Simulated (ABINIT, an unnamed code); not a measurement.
# How the form of the self-energy moves the gap of GeS (Pnma)

How much does the gap of GeS (Pnma) depend on the approximation to the self-energy?

Program: ABINIT 10.8.3. Level of theory: PBE and many-body steps on it, plane waves. Results are calculated unless marked as measured.

**The experiments to reproduce.**

- Gap 1.78 eV: optical gap: neutral exciton X, direct transition at Gamma, polarized along armchair; exciton binding not added; photoluminescence and reflectance contrast; 5 K; bulk crystal (“Anisotropic Optical and Vibrational Properties of GeS”, 2021, pmc:8624986).

- Gap 1.778 eV: optical gap: free neutral exciton (X) energy extrapolated to 0 K, armchair polarized, from PL; temperature-dependent photoluminescence, O'Donnell fit; 0 K; bulk crystal (about 50 nm thick flake encapsulated in h-BN) (“Optical properties of orthorhombic germanium sulfide: Unveiling the Anisotropic Nature of Wannier Exciton”, 2023, arxiv:2305.00174).

Report form: the programs' logs are mostly left out.

### 1. Set-up

Symmetry: Pnma, No. 62, orthorhombic system. The conventional cell has a = 10.481 Å, b = 3.646 Å, c = 4.299 Å, α = 90.00°, β = 90.00°, γ = 90.00°. Ge has 3 S at 2.44 to 2.45 Å nearest. Nearest to S lie 3 Ge at 2.44 to 2.45 Å. Farther neighbours and most contacts between anions are not listed.

The cell and positions come from the Crystallography Open Database and are kept as given unless a step says otherwise.

### 2. Empty states on the mesh, 1×4×4 mesh, 430 bands

This step: ABINIT 10.8.3; DFT, PBE, plane waves, norm-conserving pseudopotentials.

The sums over transitions need many empty states on a uniform mesh; this step solves for them.

Input file run.abi:

```
acell 3*1.0 Angstrom
rprim 
  10.481000000000 0.000000000000 0.000000000000
  0.000000000000 3.646000000000 0.000000000000
  0.000000000000 0.000000000000 4.299000000000
ntypat 2
znucl 32 16
natom 8
typat 1 1 1 1 2 2 2 2
xred 
  0.122100000000 0.250000000000 0.127700000000
  0.377900000000 0.750000000000 0.627700000000
  0.622100000000 0.250000000000 0.372300000000
  0.877900000000 0.750000000000 0.872300000000
  0.849500000000 0.250000000000 0.502300000000
  0.650500000000 0.750000000000 0.002300000000
  0.349500000000 0.250000000000 0.997700000000
  0.150500000000 0.750000000000 0.497700000000
pp_dirpath "pseudos"
pseudos "Ge.upf, S.upf"
ecut 56
ngkpt 1 4 4
nshiftk 1
shiftk 0 0 0
kptopt 1
chksymbreak 0
iscf -2
irdden 1
istwfk *1
nband 430
nbdbuf 38
tolwfr 1e-09
nstep 60
prtvol 0
indata_prefix "in"
outdata_prefix "out"
tmpdata_prefix "tmp"
```

Launch:

```console
$ OMP_NUM_THREADS=1 mpirun -n 9 abinit run.abi > log
```

The job ended after 13 min (9 MPI ranks of Arm Neoverse V1, shared host; peak memory 2.6 GiB; 2 h of CPU time).

Numbers from this step:

```
gap                                                           : 1.131 eV
k of the valence top                                          : 0, 0, 0
k of the conduction bottom                                    : 0, 0, 0
least direct gap                                              : 1.131 eV
k points computed                                             : 9
lowest point of the top converged band, above the valence top : 83.2924 eV
```

On this mesh the gap is 1.131 eV.

The density comes from a self-consistent run that is not shown.

### 3. Screening, 1×4×4 mesh, 193 bands, screening to 141.5 eV

The RPA dielectric matrix is built and inverted for each q.

This step: RPA screening on PBE, plane waves, norm-conserving pseudopotentials.

run.abi: that of step 2 with these lines changed.

```diff
@@ -26,10 +26,11 @@
 chksymbreak 0
-iscf -2
-irdden 1
 istwfk *1
-nband 430
-nbdbuf 38
-tolwfr 1e-09
-nstep 60
-prtvol 0
+occopt 1
+irdwfk 1
+optdriver 3
+nband 193
+ecuteps 5.2
+inclvkb 2
+awtr 1
+symchi 1
 indata_prefix "in"
```

Launch:

```console
$ OMP_NUM_THREADS=1 mpirun -n 16 abinit run.abi > log
```

Wall time 5.2 min (16 MPI ranks); peak memory 21 GiB.

Numbers from this step:

```yaml
eps_infinity_with_local_fields_on_this_mesh_along_the_program_s_q_direction: 11.82
the_same_without_local_fields: 13.67
plasma_frequency: 30.66 eV
plane_waves_in_the_screening_matrix: 635
```

Local fields lower ε∞ by 14 %. On a Γ-centred mesh this coarse the value itself is usually too large, while a short band sum pulls it down.

### 4. G0W0, Godby-Needs plasmon pole

The self-energy is evaluated for the states that the input lists, and the levels follow from it, in one-shot runs by the linearised quasiparticle equation.

This step: G0W0 on PBE, plane waves, norm-conserving pseudopotentials.

run.abi: that of step 3 with these lines changed.

```diff
@@ -29,8 +29,15 @@
 irdwfk 1
-optdriver 3
+optdriver 4
 nband 193
+gwcalctyp 0
+ecutsigx 56
+symsigma 1
+nkptgw 1
+kptgw 
+  0.0000000000 0.0000000000 0.0000000000
+bdgw 
+  55 58
 ecuteps 5.2
-inclvkb 2
-awtr 1
-symchi 1
+irdscr 1
+ppmodel 1
 indata_prefix "in"
```

Elapsed: 18 s, on 16 MPI ranks; peak memory 8.6 GiB.

Numbers from this step:

```yaml
g0w0_gap_on_the_points_computed: 1.691 eV
starting_gap_on_the_mesh: 1.131 eV
k_of_the_valence_top: 0, 0, 0
k_of_the_conduction_bottom: 0, 0, 0
z_at_the_valence_top: 0.775
z_at_the_conduction_bottom: 0.794
least_direct_g0w0_gap_on_the_computed_points: 1.691 eV
```

The gap on the mesh goes from 1.13 eV to 1.69 eV, a correction of +0.56 eV.

### 5. G0W0, Hybertsen-Louie plasmon pole

run.abi: that of step 4 with these lines changed.

```diff
@@ -41,3 +41,3 @@
 irdscr 1
-ppmodel 1
+ppmodel 2
 indata_prefix "in"
```

The job ended after 18 s (16 MPI ranks; peak memory 7.8 GiB).

This step gave:

- G0W0 gap on the points computed: 1.672 eV
- starting gap on the mesh: 1.131 eV
- k of the valence top: 0, 0, 0
- k of the conduction bottom: 0, 0, 0
- Z at the valence top: 0.854
- Z at the conduction bottom: 0.862
- least direct G0W0 gap on the computed points: 1.672 eV

Against G0W0 in ABINIT (1×4×4 mesh, 193 bands, screening to 141.5 eV, Godby-Needs plasmon pole), the gap moves by −0.019 eV.

### 6. G0W0, von der Linden-Horsch plasmon pole

run.abi: that of step 5 with these lines changed.

```diff
@@ -41,3 +41,3 @@
 irdscr 1
-ppmodel 2
+ppmodel 3
 indata_prefix "in"
```

Wall time 30 s (16 MPI ranks); peak memory 8.9 GiB; 8 min of CPU time.

Numbers from this step:

```yaml
g0w0_gap_on_the_points_computed: 1.715 eV
starting_gap_on_the_mesh: 1.131 eV
k_of_the_valence_top: 0, 0, 0
k_of_the_conduction_bottom: 0, 0, 0
least_direct_g0w0_gap_on_the_computed_points: 1.715 eV
```

Against G0W0 in ABINIT (1×4×4 mesh, 193 bands, screening to 141.5 eV, Godby-Needs plasmon pole), the gap moves by +0.024 eV.

### 7. One-shot Hartree-Fock

This step: one-shot Hartree-Fock on PBE, plane waves, norm-conserving pseudopotentials.

run.abi: that of step 6 with these lines changed.

```diff
@@ -30,4 +30,4 @@
 optdriver 4
-nband 193
-gwcalctyp 0
+nband 60
+gwcalctyp 5
 ecutsigx 56
@@ -39,5 +39,4 @@
   55 58
-ecuteps 5.2
-irdscr 1
-ppmodel 3
+ixc_sigma 40
+fftgw 31
 indata_prefix "in"
```

Wall time 7.1 s (16 MPI ranks); peak memory 5.5 GiB.

Numbers from this step:

```yaml
quasiparticle_gap_on_the_points_computed: 7.024 eV
starting_gap_on_the_mesh: 1.131 eV
k_of_the_valence_top: 0, 0, 0
k_of_the_conduction_bottom: 0, 0, 0
least_direct_quasiparticle_gap_on_the_computed_points: 7.024 eV
```

Against G0W0 in ABINIT (1×4×4 mesh, 193 bands, screening to 141.5 eV, Godby-Needs plasmon pole), the gap moves by +5.333 eV.

### 8. The runs together

Times are wall times on 16 MPI ranks of Arm Neoverse V1, shared host, good to a factor of about two. A run's time includes the screening step that it read.

```
                                     run   mesh  bands  screening cutoff (eV)  DFT gap (eV)  gap on the mesh (eV)  direct (eV)  ε∞ used     time
          G0W0, Godby-Needs plasmon pole  1×4×4    193                  141.5         1.131                 1.691        1.691    11.82  5.5 min
      G0W0, Hybertsen-Louie plasmon pole  1×4×4    193                  141.5         1.131                 1.672        1.672    11.82  5.5 min
G0W0, von der Linden-Horsch plasmon pole  1×4×4    193                  141.5         1.131                 1.715        1.715    11.82  5.7 min
                   one-shot Hartree-Fock  1×4×4      -                      -         1.131                 7.024        7.024        -    7.1 s
```

### 9. Results

```
G0W0, Godby-Needs plasmon pole           : 1.691 eV
G0W0, Hybertsen-Louie plasmon pole       : 1.672 eV
G0W0, von der Linden-Horsch plasmon pole : 1.715 eV
one-shot Hartree-Fock                    : 7.024 eV
known limits                             : not at the basis limit; no spin-orbit coupling; coarse k mesh
```

**Reading.** G0W0, Hybertsen-Louie plasmon pole: −0.019 eV against G0W0, Godby-Needs plasmon pole. G0W0, von der Linden-Horsch plasmon pole: +0.024 eV against G0W0, Godby-Needs plasmon pole. One-shot Hartree-Fock: +5.333 eV against G0W0, Godby-Needs plasmon pole. Bare exchange alone opens the gap to 7.02 eV; against G0W0, correlation takes back 5.33 eV. Against experiment, by G0W0, Godby-Needs plasmon pole: the direct gap of 1.69 eV lies −0.09 eV from the measured 1.78 eV (exciton, 5 K, 2021); the direct gap of 1.69 eV lies −0.09 eV from the measured 1.778 eV (exciton, 0 K, encapsulated, 2023). An exciton line or allowed optical edge lies below the quasiparticle gap by the binding energy; a forbidden edge can push the onset above it. These are gaps on the mesh, at modest bands and cutoff. The calculation has static nuclei and no excitons; a measured gap holds zero-point and thermal motion, which mostly lowers it. Bands and cutoff are finite, so the gap is not at the basis limit. The miss can reach some tenths of an eV and take either sign; the mesh is an error of its own. In the G0W0 runs levels were corrected at 1 k point alone, so a gap called «on the mesh» is the least over those, and an edge elsewhere would be missed. The 1×4×4 mesh is coarse for this cell, which bears on the long-range parts of exchange and screening. The many-body steps are scalar-relativistic: spin-orbit coupling is not in them.

[Paths, hosts, dates, memory and timing lines, banners, echoed tables and standing remarks are left out of the program output.]

[Logs are printed without paths, hosts, clocks, repeated set-up lines and the standing remarks that a program may print on its own settings, such as how far it seeks lower states.]

[Runs of the session that timed out or met a known fault of the program may be left out.]

[Hosts, paths, dates, database ids (printed as entryN), source tags and the programs' standing remarks are cut or masked in the printed files.]

[G0W0 gaps are taken among the corrected bands and points alone; a level outside them can change the order at an edge.]

[Where the unnamed code stands beside ABINIT at settings called matched, ABINIT's density can come from a denser mesh and the files from another edition; pairs whose starting gaps differed by over 0.03 eV were left out, so agreement reads better than it is.]
